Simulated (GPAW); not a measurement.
The Al K edge of atom 3 in K2LiAlF6 (Fm-3m), with 6 F at 1.81 Å (octahedral, site symmetry m-3m), was computed in 2 ways: full core hole (charged cell) and no core hole. Program and functional: GPAW, LDA, Gaussian full width 0.9 eV up to 4 eV, rising linearly to 3.5 eV at 25 eV; cells of 10 atoms.

Each run is counted from its own lowest empty level or Fermi level and scaled to a mean of 1 over its first 20 eV.

```csv
E (eV),run 1,run 2
-2.0,0.00,0.00
-1.5,0.00,0.00
-1.0,0.00,0.00
-0.5,0.00,0.00
0.0,0.00,0.00
0.5,0.00,0.00
1.0,0.01,0.01
1.5,0.01,0.02
2.0,0.01,0.05
2.5,0.09,0.21
3.0,0.73,0.45
3.5,1.75,0.46
4.0,2.22,0.32
4.5,2.28,0.23
5.0,1.65,0.22
5.5,1.45,0.20
6.0,2.00,0.22
6.5,3.10,0.40
7.0,4.02,0.69
7.5,4.03,0.88
8.0,3.00,1.13
8.5,1.97,1.97
9.0,1.48,3.30
9.5,1.06,4.25
10.0,0.62,4.12
10.5,0.38,3.22
11.0,0.33,2.28
11.5,0.32,1.56
12.0,0.28,1.00
12.5,0.22,0.59
13.0,0.18,0.38
13.5,0.17,0.35
14.0,0.21,0.45
14.5,0.30,0.64
15.0,0.44,0.90
15.5,0.59,1.17
16.0,0.72,1.33
16.5,0.77,1.34
17.0,0.75,1.22
17.5,0.66,1.05
18.0,0.56,0.88
18.5,0.47,0.76
19.0,0.41,0.67
19.5,0.39,0.62
20.0,0.41,0.62
20.5,0.46,0.68
21.0,0.52,0.79
21.5,0.59,0.91
22.0,0.65,1.01
22.5,0.67,1.05
23.0,0.65,1.03
23.5,0.59,0.94
24.0,0.52,0.81
24.5,0.45,0.69
25.0,0.39,0.58
25.5,0.35,0.51
26.0,0.32,0.47
26.5,0.32,0.45
27.0,0.32,0.46
27.5,0.33,0.48
28.0,0.35,0.50
28.5,0.38,0.52
29.0,0.40,0.55
29.5,0.42,0.58
```

Question: Which run is which?

Run 1: full core hole (charged cell) (area from −2 to 6 eV 5.6, main maxima 4.3 eV (2.36), 7.3 eV (4.18), 16.6 eV (0.77) and 22.5 eV (0.67)). Run 2: no core hole (area from −2 to 6 eV 1.1, main maxima 3.2 eV (0.48), 9.7 eV (4.34), 16.3 eV (1.36) and 22.6 eV (1.05)). With each curve scaled to its own mean, the area from −2 to 6 eV with the hole is 5.6 against 1.1, and the centre of weight from −1 to 20 eV moves by -3.0 eV, while the pattern of peaks shifts by -2.6 eV: the hole pulls the absorber's empty states down.

Wall times of the underlying runs (GPAW, LDA, K2LiAlF6, 10 atoms, cutoff 500 eV), all on 4 MPI ranks of Arm Neoverse V1, shared host:

| run | k-mesh | spectrum's k-mesh | empty bands | core hole | wall time |
| --- | --- | --- | --- | --- | --- |
| SCF | 6×6×6 | – | – | – | 17 s |
| core-level spectrum | 6×6×6 | 5×5×5 | 75 | – | 44 s |
| core-level spectrum | 4×4×4 | 5×5×5 | 75 | FCH | 37 s |

[Banner, clock and machine lines of the logs are left out without a mark of their own.]

[Logs are printed without paths, hosts, clocks, repeated set-up lines and the standing remarks that a program may print on its own settings, such as how far it seeks lower states.]

[Hosts, paths, dates, database ids (printed as entryN), source tags and the programs' standing remarks are cut or masked in the printed files.]

[Lists of maxima count a maximum above −3 eV only where it reaches 4 % of the highest in the window and stands out from its surroundings by 2 % of it (1.5 % where it reaches 55 %); shoulders and weaker maxima are passed over, and of the rest the first, up to two pre-edge ones and the few strongest are named.]
